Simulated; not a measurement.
**Is ThTe (Pm-3m) stable when the ions move?**

Wanted: self-consistent phonon frequencies, thermal pressure and a stability verdict for ThTe.

Calculated with an electronic-structure code; DFT PBE, scalar-relativistic, plane waves, norm-conserving pseudopotentials (unnamed code's own file for Th).

**1. Set-up**

Symmetry: Pm-3m, No. 221, cubic system. The conventional cell has a = 3.838 Å, b = 3.838 Å, c = 3.838 Å, α = 90.00°, β = 90.00°, γ = 90.00°. Nearest to Th lie 8 Te at 3.32 Å. Nearest to Te lie 8 Th at 3.32 Å. Farther neighbours and most contacts between anions are not listed.

**2. A first coarse run**

Before spending time, one coarse run tells the gap and the pressure of the starting cell.

The input, input.yaml:

```yaml
crystal:
  lattice:
    - [3.838, 0.0, 0.0]
    - [0.0, 3.838, 0.0]
    - [0.0, 0.0, 3.838]
  atoms:
    - { symbol: Th, position: [0.5, 0.5, 0.5] }
    - { symbol: Te, position: [0.0, 0.0, 0.0] }
kpoints:
  mp_grid: { grid: [6, 6, 6] }
hamiltonian:
  xc: pbe
  pseudopotentials: { kind: nc, accuracy: standard }
scf:
  occupations: { method: gaussian, width: 0.1 }
  lower_state_search: "off"
output:
  forces: true
  stress: true
  eigenvalues: true
```

The run is started by

```console
dft run input.yaml --threads 18 --pin off --max-ram 92160MiB --backend cuda --events-out ev --progress --plain --runs-dir out --max-vram 78GiB
```

Numbers of over 12 decimals in the logs are rounded to 6 here.

The log of the run:

```text
Engine: dft, aarch64-unknown-linux-gnu
Pseudopotentials: kind: nc
Pseudopotential: Th, nc, valence charge 22, recommended cutoff 950 eV (normal), Th.nc.paw
Pseudopotential: Te, nc, valence charge 16, recommended cutoff 1120 eV (normal), Te.nc.paw (PseudoDojo's, or run here from an input of PseudoDojo's; its table is named by hamiltonian.pseudopotentials.accuracy)
Functional definition: PBE
  parameter kappa = 0.804
  parameter beta = 0.066725
  exchange = pbe_x(kappa = kappa, mu = beta*pi^2/3)
  correlation = pbe_c(beta = beta)
device memory: the entry about to start is reckoned to put 1.9 GiB on a device that reports 175.3 GiB free (of which the cap on the GPU budget leaves the run 78.0 GiB)
GPU FFT provider: cuFFT
GPU libraries: cuBLAS 13.8.1, cuFFT 12.4.0, cuSOLVER 12.3.2
GPU matrix products: emulated (plane waves: as basis.precision tells), large ones in fixed point in workspaces of 1.00 GiB
Crystal: 2 atoms, lattice volume = 56.535 Å³
Basis set: ecut = 1120 eV, 4801 PW (Γ), exchange–correlation on 90×90×90 points (8 copies of the dense FFT grid, shifted against one another)
Bands: 23, of which v1, the nominal top of the filled ones, is band 19 counted from 1 (18 counted from 0)
Symmetry: 48 space group operations
Space group: Pm-3m (ITA 221), of the structure as read, at distance tolerance 3.8e-5 Å
k-points: 20 of 216
Non-local potential: Th, projectors of the file, l = 0: 2, l = 1: 2, l = 2: 2, l = 3: 2
Non-local potential: Te, projectors of the file, l = 0: 3, l = 1: 2, l = 2: 2, l = 3: 2
Initial density: superposition of atomic densities (chi_scale 0.1, normalization cell, long waves kept (reshape's long-wave potential 0.00 eV rms))
Initial wavefunctions: pseudopotential atomic-orbital guess
GPU buffer pool allocated for 91125 grid points (all kernels)
GPU transforms: local potential and band sums: pruned to the plane-wave sphere, on 45×45×45
Functional: x = pbe(κ = 0.804, μ = 0.219515), c = pbe(β = 0.066725)
SCF iter   1: F=—  HF=-7575.365422 eV  |F-HF|=—  |Δ(HF+E_count)|=         —  Δρ=6.34e-2  dr2=5.40e0  ethr=3.10e-3  ⟨swp⟩=5.8  Hψ=1871  notcnv=0
preconditioner: auto → Resta (q_TF=auto, 2.554 Å⁻¹)  ε∞=4.9  [insulator: Δε(μ)=0.179 eV  Ē_g=9.961 eV  σ=0.100 eV  W_gap=0.58  n_scr=18 (ndim 8)  ℏωp=19.8 eV  f_vac=0.000  D(μ)=0.70/eV (n_scr^D=0)  ε∞_Penn≈4.9]
SCF iter   2: F=—  HF=-7573.997400 eV  |F-HF|=—  |Δ(HF+E_count)|=    1.37e0  Δρ=1.97e-2  dr2=3.80e-1  ethr=3.10e-3  ⟨swp⟩=5.0  Hψ=1276  notcnv=0
SCF iter   3: F=—  HF=-7573.870235 eV  |F-HF|=—  |Δ(HF+E_count)|=   1.27e-1  Δρ=6.85e-3  dr2=2.90e-2  ethr=9.99e-4  ⟨swp⟩=3.0  Hψ=878  notcnv=0
SCF iter   4: F=—  HF=-7573.865834 eV  |F-HF|=—  |Δ(HF+E_count)|=   4.40e-3  Δρ=1.96e-3  dr2=1.75e-3  ethr=7.63e-5  ⟨swp⟩=2.0  Hψ=788  notcnv=0
SCF iter   5: F=—  HF=-7573.866107 eV  |F-HF|=—  |Δ(HF+E_count)|=   2.73e-4  Δρ=7.35e-4  dr2=1.75e-4  ethr=4.60e-6  ⟨swp⟩=2.0  Hψ=735  notcnv=0
SCF iter   6: F=—  HF=-7573.865423 eV  |F-HF|=—  |Δ(HF+E_count)|=   6.84e-4  Δρ=2.32e-4  dr2=1.54e-5  ethr=4.61e-7  ⟨swp⟩=2.0  Hψ=745  notcnv=0
SCF iter   7: F=—  HF=-7573.866304 eV  |F-HF|=—  |Δ(HF+E_count)|=   8.81e-4  Δρ=2.21e-5  dr2=2.32e-7  ethr=4.06e-8  ⟨swp⟩=2.0  Hψ=788  notcnv=0
SCF iter   8: F=-7573.866304 eV  HF=-7573.866304 eV  |F-HF|=4.01e-9  |Δ(HF+E_count)|=   4.18e-8  Δρ=3.60e-6  dr2=6.43e-9  ethr=2.63e-10  ⟨swp⟩=10.0  Hψ=3561  notcnv=0
SCF 1 converged in 8 iterations: F = -7573.866304 eV  dr2 = 6.43e-9
SCF converged after 8 iterations
Free energy (F): -7573.866304 eV
Harris-Foulkes:  -7573.866304 eV  (|F-HF|=4.01e-9)
Internal energy: -7573.866290 eV  (E = F + TS)
E sigma→0 (E₀):  -7573.866297 eV
Entropy (-TS):   -0.000014 eV (-0.007 meV/atom)
Fermi energy:    17.558119 eV
--- Per-component energies (eV) ---
  E_band       = -791.728184
  E_kinetic    = 3231.577915
  E_local      = -4998.241719  (includes V_loc(G=0)·N_el)
  E_nonlocal   = -1196.420812
  E_hartree    = 1547.254056
  E_xc         = -1160.249965
  E_vxc        = -923.147087  (∫ρ·V_xc dr)
  E_ewald      = -4997.785764
  E_smearing   = -0.000014  (= −TS)
  E_closure    = 0.000000  (closes the sum)
  Σ components = -7573.866304   (vs F -7573.866304, Δ=0.00e0)
--- Forces (eV/Å), atoms counted from 1 ---
  atom   1  Th     0.00000000     0.00000000     0.00000000
  atom   2  Te     0.00000000     0.00000000     0.00000000
  max |Σ_I F_I| component: 8.93e-23 eV/Å
--- Stress (GPa, compression-positive) ---
        0.700699       0.000000       0.000000
        0.000000       0.700699       0.000000
        0.000000      -0.000000       0.700699
  P = ⅓ Tr σ = 0.7007 GPa (7.007 kbar)
--- Band table (eV; the first three rows and the last of 20) ---
  k-point 0: bands = [... 15 lower, 15.4851, 15.4851, 15.5510, 15.5510, 15.5510, 18.8631, 18.8631, 18.8631]
  k-point 1: bands = [... 15 lower, 13.7820, 15.3253, 15.3253, 15.6527, 16.5909, 18.6798, 18.8358, 18.8358]
  k-point 2: bands = [... 15 lower, 11.8757, 14.8779, 14.8779, 16.0943, 18.0813, 18.1833, 18.8611, 18.8611]
  k-point 19: bands = [... 15 lower, 11.7204, 11.7204, 11.7204, 18.9663, 18.9663, 18.9663, 19.5558, 19.5558]
```

It took 0.82 s on 1 × NVIDIA GB200 with 18 threads of Arm Neoverse V2, shared host; peak memory 1 GiB; 1.3 s of CPU time.

In the SCF lines HF is the Harris–Foulkes energy and dr2 the Hartree energy of the density residual, in eV; the loop may stop once dr2 is under the threshold and the program's other checks hold. Hψ counts applications of the Hamiltonian.

This step gave:

* pressure: 0.7007 GPa
* volume per atom: 28.27 Å³/atom
* gap on the k-mesh: 0 eV

The start is under 0.70 GPa at this level and looks like a metal on this mesh.

**3. Single point at the given cell, occupations Gaussian, smearing width 0.1 eV**

The cell is kept at the size of the database entry and symmetry fixes every atom, so there is nothing to relax; the run only refines mesh or occupations.

Changes to input.yaml since step 2:

```diff
@@ -9,3 +9,3 @@
 kpoints:
-  mp_grid: { grid: [6, 6, 6] }
+  mp_grid: { grid: [12, 12, 12] }
 hamiltonian:
```

The mesh is denser.

The log of the run:

```text
[...]
GPU FFT provider: cuFFT
GPU libraries: cuBLAS 13.8.1, cuFFT 12.4.0, cuSOLVER 12.3.2
[...]
Crystal: 2 atoms, lattice volume = 56.535 Å³
Basis set: ecut = 1120 eV, 4801 PW (Γ), exchange–correlation on 90×90×90 points (8 copies of the dense FFT grid, shifted against one another)
Bands: 23, of which v1, the nominal top of the filled ones, is band 19 counted from 1 (18 counted from 0)
Symmetry: 48 space group operations
[...]
k-points: 84 of 1728
[...]
GPU buffer pool allocated for 91125 grid points (all kernels)
[...]
SCF iter   1: F=—  HF=-7575.330702 eV  |F-HF|=—  |Δ(HF+E_count)|=         —  Δρ=6.44e-2  dr2=5.52e0  ethr=3.10e-3  ⟨swp⟩=5.9  Hψ=7890  notcnv=0
[...]
SCF iter   8: F=-7573.812497 eV  HF=-7573.812497 eV  |F-HF|=5.18e-9  |Δ(HF+E_count)|=   6.88e-8  Δρ=7.21e-6  dr2=1.28e-8  ethr=2.63e-10  ⟨swp⟩=11.5  Hψ=15238  notcnv=0
SCF 1 converged in 8 iterations: F = -7573.812497 eV  dr2 = 1.28e-8
SCF converged after 8 iterations
Free energy (F): -7573.812497 eV
[...]
Internal energy: -7573.807390 eV  (E = F + TS)
E sigma→0 (E₀):  -7573.809943 eV
Entropy (-TS):   -0.005107 eV (-2.553 meV/atom)
Fermi energy:    17.565272 eV
[...]
--- Stress (GPa, compression-positive) ---
        1.163081      -0.000000       0.000000
        0.000000       1.163081       0.000000
        0.000000       0.000000       1.163081
  P = ⅓ Tr σ = 1.1631 GPa (11.631 kbar)
--- Band table (eV; the first three rows and the last of 84) ---
  k-point 0: bands = [... 15 lower, 15.4840, 15.4840, 15.5526, 15.5526, 15.5526, 18.8763, 18.8763, 18.8763]
  k-point 1: bands = [... 15 lower, 14.7783, 15.4923, 15.4923, 15.5267, 16.0097, 18.8299, 18.8658, 18.8658]
  k-point 2: bands = [... 15 lower, 13.7822, 15.3265, 15.3265, 15.6517, 16.5914, 18.6918, 18.8481, 18.8481]
  k-point 83: bands = [... 15 lower, 11.7205, 11.7205, 11.7205, 18.9783, 18.9783, 18.9783, 19.5716, 19.5716]
```

The job ended after 1.1 s (1 × NVIDIA GB200 with 18 threads; peak memory 0.97 GiB; 2.4 s of CPU time).

This step gave:

```yaml
pressure: 1.163 GPa
```

The static pressure at this volume is 1.2 GPa, so this functional's own equilibrium cell is larger.

**4. Single point at the given cell, occupations Methfessel-Paxton, smearing width 0.2 eV**

The cell is kept at the size of the database entry and symmetry fixes every atom, so there is nothing to relax; the run only refines mesh or occupations.

Changes to input.yaml since step 3:

```diff
@@ -14,3 +14,3 @@
 scf:
-  occupations: { method: gaussian, width: 0.1 }
+  occupations: { method: methfessel_paxton, width: 0.2 }
   lower_state_search: "off"
```

The log of the run:

```text
[...]
GPU FFT provider: cuFFT
GPU libraries: cuBLAS 13.8.1, cuFFT 12.4.0, cuSOLVER 12.3.2
[...]
Crystal: 2 atoms, lattice volume = 56.535 Å³
Basis set: ecut = 1120 eV, 4801 PW (Γ), exchange–correlation on 90×90×90 points (8 copies of the dense FFT grid, shifted against one another)
Bands: 23, of which v1, the nominal top of the filled ones, is band 19 counted from 1 (18 counted from 0)
Symmetry: 48 space group operations
[...]
k-points: 84 of 1728
[...]
GPU buffer pool allocated for 91125 grid points (all kernels)
[...]
SCF iter   1: F=—  HF=-7575.324321 eV  |F-HF|=—  |Δ(HF+E_count)|=         —  Δρ=6.41e-2  dr2=5.48e0  ethr=3.10e-3  ⟨swp⟩=5.2  Hψ=7491  notcnv=0
[...]
SCF iter   8: F=-7573.809410 eV  HF=-7573.809410 eV  |F-HF|=1.12e-9  |Δ(HF+E_count)|=   7.90e-8  S|Δr|=    0.00e0  Δρ=4.18e-6  dr2=5.92e-9  ethr=2.63e-10  ⟨swp⟩=12.6  Hψ=15589  notcnv=0
SCF 1 converged in 8 iterations: F = -7573.809410 eV  dr2 = 5.92e-9
SCF converged after 8 iterations
Stability not checked: this state was not tested for a lower state beside it, because cold or Methfessel-Paxton smearing, or corrected tetrahedra, fill the levels in a way that the test cannot read (fill_not_monotonic; see scf.lower_state_search)
Free energy (F): -7573.809410 eV
[...]
Internal energy: -7573.810852 eV  (E = F + TS)
E sigma→0 (E₀):  -7573.809771 eV
Entropy (-TS):   0.001442 eV (0.721 meV/atom)
Fermi energy:    17.569164 eV
[...]
--- Stress (GPa, compression-positive) ---
        1.138920       0.000000       0.000000
        0.000000       1.138920       0.000000
        0.000000       0.000000       1.138920
  P = ⅓ Tr σ = 1.1389 GPa (11.389 kbar)
--- Band table (eV; the first three rows and the last of 84) ---
  k-point 0: bands = [... 15 lower, 15.4840, 15.4840, 15.5526, 15.5526, 15.5526, 18.8754, 18.8754, 18.8754]
  k-point 1: bands = [... 15 lower, 14.7783, 15.4922, 15.4922, 15.5267, 16.0097, 18.8289, 18.8648, 18.8648]
  k-point 2: bands = [... 15 lower, 13.7822, 15.3265, 15.3265, 15.6517, 16.5914, 18.6909, 18.8472, 18.8472]
  k-point 83: bands = [... 15 lower, 11.7205, 11.7205, 11.7205, 18.9774, 18.9774, 18.9774, 19.5704, 19.5704]
```

Wall time 1.1 s (1 × NVIDIA GB200 with 18 threads); peak memory 1 GiB; 2.5 s of CPU time.

Numbers from this step:

```yaml
pressure: 1.139 GPa
```

The static pressure at this volume is 1.1 GPa, so this functional's own equilibrium cell is larger.

**5. Sampling the crystal at temperature**

Harmonic theory ignores how far atoms move; here frames sampled at temperature supply the forces, and the run stops at an error target or a frame limit.

input.yaml, the sections that differ from step 4:

```yaml
kpoints:
  mp_grid: { grid: [10, 10, 10] }
output:
  stress: true
  eigenvalues: true
phonons:
  method: fd
  supercell: [2, 2, 2]
  temperatures: { t_max: 400, t_step: 50 }
  qpath:
    path:
      - [[0.0, 0.0, 0.0], [0.0, 0.5, 0.0], [0.5, 0.5, 0.0], [0.0, 0.0, 0.0], [0.5, 0.5, 0.5], [0.0, 0.5, 0.0]]
      - [[0.5, 0.5, 0.0], [0.5, 0.5, 0.5]]
    npoints: 10
  self_consistent:
    temperatures: [0.0, 100.0, 300.0, 800.0]
    max_frames: 128
    max_frequency_error: 2.0
  dielectric: false
  interpolated_qmesh: [11, 11, 11]
# crystal, hamiltonian, scf: as in step 4
```

The log of the run:

```text
[...]
Crystal: 16 atoms, lattice volume = 452.277 Å³
Basis set: ecut = 1120 eV, 38497 PW (Γ), exchange–correlation on 180×180×180 points (8 copies of the dense FFT grid, shifted against one another)
Bands: 184, of which v1, the nominal top of the filled ones, is band 152 counted from 1 (151 counted from 0)
Symmetry: 384 space group operations
k-points: 10 of 125
[...]
SCF iter   1: F=—  HF=-60590.554670 eV  |F-HF|=—  |Δ(HF+E_count)|=         —  Δρ=4.03e-8  dr2=1.55e-12  ethr=1.00e-12  ⟨swp⟩=3.0  Hψ=4812  notcnv=0
[...]
SCF iter   2: F=-60590.554670 eV  HF=-60590.554670 eV  |F-HF|=1.46e-11  |Δ(HF+E_count)|=  1.46e-11  S|Δr|=    0.00e0  Δρ=2.23e-8  dr2=6.10e-13  ethr=1.00e-12  ⟨swp⟩=3.5  Hψ=4453  notcnv=0
SCF 1 converged in 2 iterations: F = -60590.554670 eV  dr2 = 6.10e-13
phonons: the bands overlap, so this run is a metal and interpolates without the dipole-dipole term. If the crystal is really an insulator or semiconductor, its LO-TO splitting is missing
[...]
Symmetry: 8 space group operations
k-points: 18 of 125 (time reversal used)
[...]
iter 1 solved again at ethr=1.80e-8 eV; its pass at ethr=3.10e-3 eV (dr2=5.48e-5 eV) is discarded
[...]
SCF iter   8: F=-60590.554652 eV  HF=-60590.554652 eV  |F-HF|=2.18e-11  |Δ(HF+E_count)|=  5.82e-11  S|Δr|=    0.00e0  Δρ=2.44e-8  dr2=1.61e-12  ethr=1.00e-12  ⟨swp⟩=30.7  Hψ=45834  notcnv=0
SCF 2 converged in 8 iterations: F = -60590.554652 eV  dr2 = 1.61e-12
  Residual-converged pass: ⟨swp⟩=1.2  Hψ=3398  notcnv=0  max |occ|·‖R‖ = 7.1e-9 eV (tolerance 1.0e-8 eV)  dr2=1.61e-12  max |Δocc| = 6.5e-13
[...]
SCF iter   2: F=—  HF=-60590.549967 eV  |F-HF|=—  |Δ(HF+E_count)|=   1.15e-3  S|Δr|=    0.00e0  Δρ=4.88e-5  dr2=4.07e-5  ethr=4.54e-8  ⟨swp⟩=3.4  Hψ=4308  notcnv=0  defer=18
[...]
SCF iter   9: F=-60590.554647 eV  HF=-60590.554647 eV  |F-HF|=2.91e-11  |Δ(HF+E_count)|=    0.00e0  S|Δr|=    0.00e0  Δρ=8.19e-9  dr2=3.93e-13  ethr=1.00e-12  ⟨swp⟩=16.6  Hψ=24751  notcnv=0
SCF 3 converged in 9 iterations: F = -60590.554647 eV  dr2 = 3.93e-13
── the supercell at rest and the probe, ahead of the frames of phonons at temperature ──
concurrent solve slots: 16 of 18 are kept, ahead of what memory takes: no pass of the eigensolver takes more rounds on 16
[...]
SCF iter   1: F=—  HF=-60602.641651 eV  |F-HF|=—  |Δ(HF+E_count)|=         —  Δρ=6.40e-2  dr2=4.39e1  ethr=3.10e-3  ⟨swp⟩=7.0  Hψ=45799  notcnv=0
[...]
by the supercell's own 45 modes alone, which lack the rigid motions: in the warmth about 1/16 of what the motion makes, which no ± holds; not to be laid beside figures on a mesh
[...]
118.49      121.32 ±  0.04      119.72 ±  0.04
           118.49      121.32 ±  0.04      119.72 ±  0.04
           118.49      121.32 ±  0.04      119.72 ±  0.04
      q 0.0000 0.0000 0.5000, and 2 like it
            75.60       76.53 ±  0.05       74.83 ±  0.05
            75.60       76.53 ±  0.05       74.83 ±  0.05
           103.25      104.86 ±  0.06      102.96 ±  0.06
           103.25      104.86 ±  0.06      102.96 ±  0.06
           113.67      114.76 ±  0.18      114.00 ±  0.18
           124.75      126.80 ±  0.09      125.32 ±  0.09
      q 0.0000 0.5000 0.5000, and 2 like it
            87.07       86.82 ±  0.03       86.79 ±  0.03
            87.07       86.82 ±  0.03       86.79 ±  0.03
            88.12       88.36 ±  0.06       87.13 ±  0.06
           100.26      102.04 ±  0.04      100.68 ±  0.05
           126.44      129.76 ±  0.04      128.45 ±  0.04
           126.44      129.76 ±  0.04      128.45 ±  0.04
      q 0.5000 0.5000 0.5000
           105.49      106.93 ±  0.13      105.90 ±  0.12
           105.49      106.93 ±  0.13      105.90 ±  0.12
           105.49      106.93 ±  0.13      105.90 ±  0.12
           124.13      126.03 ±  0.07      124.40 ±  0.08
           124.13      126.03 ±  0.07      124.40 ±  0.08
           124.13      126.03 ±  0.07      124.40 ±  0.08
  at 800 K
    the largest error of a frequency is 0.18 times what was asked for; the fitted model misses 1.2 % of the forces, every mode counted alike and far frames for less, of frames that it was not fitted to; the frames count as 15.7 of this Gaussian
    softest of the free energy's second derivatives: 73.79 ± 0.16 cm⁻¹ at q 0.0000 0.0000 0.5000; ahead of this temperature's last population 73.96
    the crystal stands in this phase at this temperature, as far as these wave vectors tell
    the ions' mean positions are those at rest
    free energy -7574.534050 ± 0.000157 eV a cell, of which vibrations -0.714716; entropy 135.520 ± 0.037 J/(mol·K) of cells
      by the harmonic crystal on the mesh of its thermodynamic functions, with what the supercell's own 45 modes hold beyond it; by those alone vibrations -0.648879, entropy 124.480
      a free energy on a mesh is no bound; the supercell's own free energy is the best Gaussian's, an upper bound on the crystal's: what lies beyond it on the fitted surface stands below, to be added
    pressure 3.0563 ± 0.0171 GPa; at rest 0.9046, so that the ions' motion makes +2.1517
      stress (GPa, positive in compression): xx 3.0563 ± 0.0171, yy 3.0563 ± 0.0171, zz 3.0563 ± 0.0171, yz 0.0000 ± 0.0000, xz 0.0000 ± 0.0000, xy 0.0000 ± 0.0000
[...]
beyond the Gaussian, in the hollow that it stands in and those that the ions reach from there, by exact statistics on the surface that is fitted to the frames (rings of 2 beads):
      free energy -0.004048 ± 0.000188 eV a cell
      leaving out a pair of frames, or group of many, changes the fitted energy by up to 0.02 k_B T, T the rings' temperature (one standard deviation); of these ± those of the frequencies lack the bias that few frames leave, and those of the mean squares the mean places' part of it
      pressure +0.0598 ± 0.0103 GPa; with it, by the rings' own mean, 3.1164 ± 0.0184, so that the ions' motion makes +2.2118: by the supercell's own 45 modes alone, as the Gaussian's
      mean square displacement, over the three axes, of site 1 from 0, Te, the most changed: 0.03460 ± 0.00015 Å², of which +0.00204 beyond the Gaussian's
      softest frequency by how far the rings' centres move (above zero always: no sign of whether the crystal stands): 73.63 ± 0.18 cm⁻¹ at q 0.0000 0.0000 0.5000
    frequencies (cm⁻¹; below zero: imaginary; ±: error) of the harmonic crystal, of the Gaussian, of the free energy's second derivatives, each in its own ascending order
      q 0.0000 0.0000 0.0000
           118.49      125.00 ±  0.16      121.02 ±  0.18
           118.49      125.00 ±  0.16      121.02 ±  0.18
           118.49      125.00 ±  0.16      121.02 ±  0.18
      q 0.0000 0.0000 0.5000, and 2 like it
            75.60       77.95 ±  0.12       73.79 ±  0.16
            75.60       77.95 ±  0.12       73.79 ±  0.16
           103.25      107.19 ±  0.10      102.50 ±  0.14
           103.25      107.19 ±  0.10      102.50 ±  0.14
           113.67      116.03 ±  0.23      114.13 ±  0.24
           124.75      129.65 ±  0.10      125.97 ±  0.14
      q 0.0000 0.5000 0.5000, and 2 like it
            87.07       86.42 ±  0.21       85.62 ±  0.18
            87.07       86.42 ±  0.21       86.36 ±  0.20
            88.12       88.69 ±  0.16       86.36 ±  0.20
           100.26      104.59 ±  0.32      101.13 ±  0.36
           126.44      134.46 ±  0.06      131.19 ±  0.09
           126.44      134.46 ±  0.06      131.19 ±  0.09
      q 0.5000 0.5000 0.5000
           105.49      108.85 ±  0.39      106.29 ±  0.41
           105.49      108.85 ±  0.39      106.29 ±  0.41
           105.49      108.85 ±  0.39      106.29 ±  0.41
           124.13      128.72 ±  0.31      124.65 ±  0.35
           124.13      128.72 ±  0.31      124.65 ±  0.35
           124.13      128.72 ±  0.31      124.65 ±  0.35
```

It took 7.2 min on 1 × NVIDIA GB200 with 18 threads; peak memory 2.7 GiB.

This step gave:

```yaml
point_group: m-3m
frames_solved: 40
pressure_of_the_lattice_at_rest: 0.9046 GPa
```

(Continued in part 2 of 2.)

[Logs are printed without paths, hosts, clocks, repeated set-up lines and the standing remarks that a program may print on its own settings, such as how far it seeks lower states.]

[Hosts, paths, dates, database ids (printed as entryN), source tags and the programs' standing remarks are cut or masked in the printed files.]

[A step with changed settings may run another functional than the one named; its input shows which.]
